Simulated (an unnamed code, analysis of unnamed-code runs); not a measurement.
# V_B (−2) in a 64-atom cell of BP (F-43m), part 2 of 2

Wanted: the geometry of V_B at charge −2 in BP (F-43m), and the states that it brings. We take a cell of 64 host atoms with 1 B taken out.

unnamed code; plane-wave PAW DFT, r2SCAN; relaxation and single points of a defect supercell at fixed charge in a uniform background.

So far: The starting structure; Geometry, r2SCAN.

In doubt: warnings of the run leave room for a lower electronic state (step 2), so energies may not be the lowest and differences between runs may mislead.

## Step 2: Geometry, r2SCAN (continued)

Level of this step: plane-wave PAW DFT, r2SCAN; relaxation of all atoms of a defect supercell at fixed charge in a uniform background (unnamed code).

Step by step:

| step | energy less that of the first step (eV) | largest force component (eV/Å) |
| --- | --- | --- |
| 1 | 0.0000 | 1.8146 |
| 2 | -1.2953 | 0.7788 |
| 3 | -1.6751 | 0.1144 |
| 4 | -1.6290 | 0.5621 |
| 5 | -1.6804 | 0.0203 |
| 6 | -1.6806 | 0.0123 |
| 7 | -1.6809 | 0.0117 |
| 8 | -1.6811 | 0.0154 |
| 9 | -1.6814 | 0.0271 |
| 10 | -1.6816 | 0.0106 |
| 11 | -1.6817 | 0.0066 |

Relaxation step 4 was tried and not accepted.

The atoms that moved most (Å, from the sites as typed, ahead of the random displacement, the mean shift of all atoms taken out):

| atom | dx | dy | dz | length |
| --- | --- | --- | --- | --- |
| P46 | 0.032 | -0.015 | 0.029 | 0.045 |
| P8 | -0.031 | 0.014 | 0.030 | 0.045 |
| P53 | 0.029 | 0.017 | -0.030 | 0.045 |
| P31 | -0.029 | -0.016 | -0.031 | 0.045 |
| B12 | -0.021 | -0.019 | 0.021 | 0.035 |
| B44 | 0.021 | 0.018 | 0.021 | 0.035 |
| B28 | -0.021 | 0.018 | -0.021 | 0.034 |
| B59 | 0.020 | -0.017 | -0.020 | 0.033 |

The largest force component ends at 0.0066 eV/Å, within the tolerance of 0.01 eV/Å. The energy fell by 1.68 eV, counted from the randomly displaced start.

The atoms nearest to the centre after the run:

| atom | distance (Å) |
| --- | --- |
| P46 | 1.987 |
| P31 | 1.987 |
| P8 | 1.993 |
| P53 | 1.994 |
| B42 | 3.190 |
| B27 | 3.192 |
| B58 | 3.194 |
| B57 | 3.195 |
| B34 | 3.200 |
| B51 | 3.200 |
| B50 | 3.201 |
| B19 | 3.202 |
| B44 | 3.236 |
| B12 | 3.236 |
| B59 | 3.238 |
| B28 | 3.238 |

## Step 3: Single point on the relaxed structure

The relaxed structure is kept and the sampling changed to a 2×2×2 shifted mesh. This run also reports how far each state near the gap is spread, and the spin density at the nuclei.

The sampling is now a 2×2×2 shifted mesh.

The input, qm2_M1.point/input.yaml:

```yaml
crystal:
  checkpoint: "../qm2_M1.relax_smeared.run"
  host: checkpoint
total_charge: -2
basis:
  ecutwfc: 500
  xc_grid: 2
hamiltonian:
  xc: r2scan
kpoints:
  mp_grid: { grid: [2, 2, 2], shift: [0.5, 0.5, 0.5] }
magnetization:
  spin_polarized: true
  initial_magnetization: 1
  spin_locking: { lock_magnetization: hard }
scf:
  occupations: { method: fermi_dirac, width: 0.01 }
  max_iter: 100
output:
  forces: true
  eigenvalues: true
  charged_corrections:
    epsilon: 9.3
    static_epsilon: 9.45
    defect_position: [0.5, 0.5, 0.5]
  eigenstates: { localisation: true }
  populations: true
  efg: {}
checkpoint:
  read: "../qm2_M1.relax_smeared.run"
  write: "../qm2_M1.point.run"
  compress: false
  write_wavefunctions: false
  write_every: 100000
```

Command:

```
$ dft run input.yaml --threads 4 --pin off --max-ram 7536MiB --backend cpu --events-out ev --progress --plain --runs-dir out
```

Numbers of over 12 decimals in the logs are rounded to 6 here.

Output:

```text
[...]
crystal.checkpoint: the structure is that of <dir>, a `relax` run, at its step 11: its result, under r2scan at a charge of -2 e; 63 atoms read, 0 with a starting moment; crystal.structure_sha256 for this input is
[...]
Crystal: 63 atoms, lattice volume = 746.836 Å³
Basis set: ecut = 500 eV, 18949 PW (Γ), exchange–correlation on 144×144×144 points (8 copies of the dense FFT grid, shifted against one another)
Bands: 191, of which v1, the nominal top of the filled ones, is band 128 counted from 1 (127 counted from 0)
Symmetry: 1 space group operations
[...]
k-points: 4 of 8 (time reversal used)
[...]
Stability of the state it starts from, as read at its close in the collinear treatment: not read, because the mixer in use, unlike msr1, does not test its closes by its own steps (another_mixer); its run was given moments
Starting moments: Σ|m| = 1 μB on 63 of 63 sites; this step starts from the density that it was given
[...]
SCF iter  13: F=-29153.678308 eV  HF=-29153.678308 eV  |F-HF|=7.68e-10  |Δ(HF+E_count)|=   7.91e-9  Δρ=3.78e-7 (↑3.44e-7 ↓3.78e-7)  dr2=2.73e-9  dr2_τ=2.20e-10  dr2_m=2.15e-10  M=1.000 μB ∫|m|=1.119 μB  ethr=4.53e-12  ⟨swp⟩=3.0  Hψ=3168  notcnv=0
SCF 1 converged in 13 iterations: F = -29153.678308 eV  dr2 = 2.73e-9
[...]
this state was not tested for a lower state beside it, because the mixer in use, unlike msr1, does not test its closes by its own steps (another_mixer; see scf.mixing.algorithm and scf.lower_state_search)
SCF converged after 13 iterations
Magnetization: 1.0000 μB (128.0000 up, 127.0000 down)
Absolute magnetization: 1.1216 μB (∫|ρ↑−ρ↓|, with the PAW one-centre terms)
[...]
Per-site moments (μB) at R_I (Å): [(0.00104032, 0.812265), (1.6862626841509897e-5, 0.811076), (1.6634477560869312e-5, 0.811105), [... 60 left out ...]
Free energy (F): -29153.678308 eV
[...]
Internal energy: -29153.678263 eV  (E = F + TS)
E sigma→0 (E₀):  -29153.678286 eV
Entropy (-TS):   -0.000045 eV (-0.001 meV/atom)
Fermi energy:    9.973041 (↑ 10.330670, ↓ 9.973041) eV
[...]
--- Forces (eV/Å), atoms counted from 1 ---
  atom   1  B     -0.00021065    -0.00087949    -0.00092778
  atom   2  B      0.01377388     0.02969787    -0.04385020
  [... 5 atoms left out ...]
  atom   8  P      0.30352048     0.28780255    -0.29998263
  [... 18 atoms left out ...]
  atom  27  B      0.02237367     0.02527601    -0.01931731
  [... 3 atoms left out ...]
  atom  31  P      0.29276652    -0.28224809     0.30881685
  [... 2 atoms left out ...]
  atom  34  B     -0.01262744    -0.02442853    -0.02834057
  [... 7 atoms left out ...]
  atom  42  B      0.02431258     0.02612992    -0.02410709
  [... 3 atoms left out ...]
  atom  46  P     -0.31511731    -0.28852657    -0.29290853
  [... 4 atoms left out ...]
  atom  51  B     -0.01887828    -0.02528608    -0.02323100
  [... 1 atom left out ...]
  atom  53  P     -0.30109510     0.27771975     0.30505148
  [... 3 atoms left out ...]
  atom  57  B     -0.01298623     0.02592294     0.02156231
  atom  58  B     -0.02139787     0.02458226     0.01354752
  [... 5 atoms left out ...]
  max |Σ_I F_I| component: 3.38e-3 eV/Å
--- PAW observables at the nuclei: V_zz in 10²¹ V/m², potentials from the cell's mean, atoms counted from 1 ---
  [... 14 lines on atoms farther from the defect left out ...]
  atom   8  P  V_zz =    -6.055256   η = 0.0776   by run symmetry: allowed
            electrostatic potential = -1496.230486 V   contact ρ = 15993.706295 e/Å³   contact ρ_s (e/Å³): all electrons +1.149807, valence +0.991429
  [... 36 lines on atoms farther from the defect left out ...]
  atom  27  B  V_zz =    -0.308679   η = 0.0607   by run symmetry: allowed
[...]
atom  31  P  V_zz =    -5.931763   η = 0.0813   by run symmetry: allowed
[...]
atom  34  B  V_zz =    -0.311898   η = 0.0271   by run symmetry: allowed
[...]
atom  42  B  V_zz =    -0.307643   η = 0.0662   by run symmetry: allowed
[...]
atom  46  P  V_zz =    -5.946772   η = 0.0807   by run symmetry: allowed
[...]
atom  51  B  V_zz =    -0.307888   η = 0.0717   by run symmetry: allowed
[...]
atom  53  P  V_zz =    -5.819894   η = 0.0847   by run symmetry: allowed
[...]
atom  57  B  V_zz =    -0.312553   η = 0.0362   by run symmetry: allowed
[...]
atom  58  B  V_zz =    -0.312347   η = 0.0321   by run symmetry: allowed
[...]
--- Charged-cell corrections in eV (Makov–Payne, q = -2.000 e, ε = 9.300 of the electrons, 9.450 with the ions) ---
[...]
E_corr1          = +0.968416  (monopole, q²α_M/2εL)
  F Makov-Payne    = n/a  (the rows are of the electrons' constant alone; dft place-levels tells what screens the charge)
[...]
--- Band table (eV; the first three rows and the last of 8) ---
[...]
[... further k-points left out ...]
--- Löwdin populations: 63 sites ---
  site symbol       q [e]    m [muB]
     0      B      3.7038     0.0015
     1      B      3.7049     0.0000
  [... 5 atoms left out ...]
     7      P      4.6251     0.1770
  [... 18 atoms left out ...]
    26      B      3.6951     0.0078
  [... 3 atoms left out ...]
    30      P      4.6221     0.1829
  [... 2 atoms left out ...]
    33      B      3.6957     0.0076
  [... 7 atoms left out ...]
    41      B      3.6952     0.0079
  [... 3 atoms left out ...]
    45      P      4.6223     0.1826
  [... 4 atoms left out ...]
    50      B      3.6954     0.0075
  [... 1 atom left out ...]
    52      P      4.6193     0.1885
  [... 3 atoms left out ...]
    56      B      3.6960     0.0073
    57      B      3.6961     0.0072
  [... 5 atoms left out ...]
  spilling = 0.008756 (of n_electrons = 255.000000)
```

Elapsed: 3.5 min, on 4 threads of Arm Neoverse V1, shared host; peak memory 4 GiB.

Reading the cycles: dr2 is the Hartree energy of the density residual (eV), the measure of convergence; HF is the Harris–Foulkes estimate of the energy, which meets the free energy F at convergence.

Under r2SCAN at a 2×2×2 shifted mesh the largest force component on this structure is 0.32 eV/Å, so it isn't at rest in these settings.

States next to the filling edge at the first k-point, on the run's own zero (eigenstates.tsv). The participation number counts the atoms that a state is spread over, of 63; bands count from 0.

| spin | band | energy (eV) | occupation | participation | largest share on | share |
| --- | --- | --- | --- | --- | --- | --- |
| down | 121 | 7.664 | 1.00 | 38.3 | P46 | 0.07 |
| down | 122 | 7.845 | 1.00 | 54.8 | B27 | 0.02 |
| down | 123 | 8.392 | 1.00 | 54.4 | B49 | 0.03 |
| down | 124 | 8.408 | 1.00 | 53.8 | B25 | 0.03 |
| down | 125 | 9.349 | 1.00 | 6.0 | P8 | 0.38 |
| down | 126 | 9.890 | 1.00 | 8.4 | P31 | 0.23 |
| down | 127 | 10.060 | 0.00 | 9.2 | P53 | 0.28 |
| down | 128 | 10.968 | 0.00 | 59.2 | P22 | 0.02 |
| down | 129 | 10.985 | 0.00 | 59.1 | B4 | 0.02 |
| down | 130 | 11.107 | 0.00 | 57.5 | B1 | 0.03 |
| down | 131 | 11.528 | 0.00 | 60.8 | P60 | 0.02 |
| up | 122 | 7.831 | 1.00 | 54.9 | B27 | 0.02 |
| up | 123 | 8.355 | 1.00 | 52.9 | P53 | 0.03 |
| up | 124 | 8.375 | 1.00 | 52.4 | B25 | 0.03 |
| up | 125 | 9.058 | 1.00 | 5.8 | P8 | 0.39 |
| up | 126 | 9.633 | 1.00 | 8.9 | P31 | 0.23 |
| up | 127 | 9.702 | 1.00 | 9.2 | P53 | 0.29 |
| up | 128 | 10.960 | 0.00 | 59.3 | P39 | 0.02 |
| up | 129 | 10.972 | 0.00 | 59.3 | B4 | 0.02 |
| up | 130 | 11.088 | 0.00 | 57.8 | B1 | 0.03 |
| up | 131 | 11.517 | 0.00 | 60.9 | P60 | 0.02 |
| up | 132 | 11.534 | 0.00 | 60.6 | P63 | 0.02 |

Under r2SCAN at the first k-point of a 2×2×2 shifted mesh, the highest filled state is spin down, spread over 8 of 63 atoms, and the lowest empty one, 0.17 eV above it, is spin down, spread over 9 of 63 atoms.

Valence electrons by atom (Löwdin), nearest atoms first, with the excess over far atoms of the same element, which can also hold differences between inequivalent host sites (the log counts sites from 0):

| atom | distance from the centre (Å) | electrons | excess |
| --- | --- | --- | --- |
| P46 | 1.99 | 4.622 | 0.360 |
| P31 | 1.99 | 4.622 | 0.359 |
| P8 | 1.99 | 4.625 | 0.363 |
| P53 | 1.99 | 4.619 | 0.357 |
| B42 | 3.19 | 3.695 | -0.016 |
| B27 | 3.19 | 3.695 | -0.016 |
| B58 | 3.19 | 3.696 | -0.015 |
| B57 | 3.19 | 3.696 | -0.015 |

The largest moments in the atoms' spheres: P53 0.07, P31 0.06, P46 0.06, P8 0.06, B33 0.02, B17 0.02 μB.

Contact couplings A = (2/3) μ0 ge μB gN μN ρs / (2S h), for each element's most abundant magnetic isotope:

| atom | isotope | distance from the centre (Å) | contact spin density (e/Å³) | A (MHz) |
| --- | --- | --- | --- | --- |
| P53 | 31P | 1.99 | 1.23 | 330.9 |
| P31 | 31P | 1.99 | 1.19 | 320.6 |
| P46 | 31P | 1.99 | 1.19 | 318.6 |
| P8 | 31P | 1.99 | 1.15 | 308.6 |
| P56 | 31P | 4.96 | 0.0883 | 23.7 |
| P30 | 31P | 4.95 | 0.0858 | 23.0 |
| P47 | 31P | 4.95 | 0.0855 | 23.0 |
| P5 | 31P | 4.95 | 0.0832 | 22.3 |
| P55 | 31P | 4.94 | 0.0683 | 18.3 |
| P54 | 31P | 4.95 | 0.0680 | 18.3 |

From the caveats of place-levels on the r2SCAN run of this state at a 2×2×2 shifted mesh, each cut to its opening words:

- charge −2 (1 μB): it parts from the run at its places by a charge that spreads by about 1.8 Å along one vector (1.6 Å or more is wide), by its potential at epsilon 9.3, taken [...]
- charge −2 (1 μB): its alignment with the host at atomic sites is doubtful: the mean over the far sites moves by -0.0716 eV from their farther parts to their nearer, more than [...]
- charge −2 (1 μB): flagged: stability check not made

## Step 4: What came out

- charge: −2
- total moment: 1.00 μB, locked in the input
- energy gained in the first finished relaxation of this state as set up: 1.68 eV, from the randomly displaced start
- largest displacement from the ideal sites: 0.05 Å
- atoms nearest to the centre: P 1.99, P 1.99, P 1.99, P 1.99, B 3.19, B 3.19, B 3.19, B 3.19, B 3.20, B 3.20, B 3.20, B 3.20, B 3.24, B 3.24 Å
- highest filled state at the first k-point: spin down, spread over 8 of 63 atoms
- lowest empty state at the first k-point: 0.17 eV above it, spin down, spread over 9 of 63 atoms

What this shows: At charge −2 the cell relaxes by 1.68 eV from its start (a figure that depends in part on that start) in its first finished relaxation; after the last one (r2SCAN) atoms stand up to 0.05 Å from the ideal sites; at the first k-point the highest filled state is spread over 8 of 63 atoms and the lowest empty one lies 0.17 eV above it. place-levels (r2SCAN) holds charge −2 at 1 μB, and puts (−1/−2) at 1.39 eV above the valence top, with a gap of 1.41 eV. The energy fell by 1.682 eV from the randomly displaced start; against the sites as typed, P46 ends farthest off, by 0.05 Å, once the mean shift is taken out. Against a neutral run at the same places, place-levels reads the difference in charge as wide (1.82 Å where it is widest against the cell, wide from 1.57 Å); the carrier so read can be that of either run. Limits: r2SCAN makes the gap too small and tends to spread out bound carriers; force components of up to 0.32 eV/Å remain in a run at the final settings.

[Logs are printed without paths, hosts, clocks, repeated set-up lines and the standing remarks that a program may print on its own settings, such as how far it seeks lower states.]

[Hosts, paths, dates, database ids (printed as entryN), source tags and the programs' standing remarks are cut or masked in the printed files.]

[A defect's name tells the site on which it was built; relaxed atoms can leave that site.]

[For some hosts the program warned that the k-mesh of the response run may be too coarse for force constants and the static dielectric constant; such warnings are not shown here.]
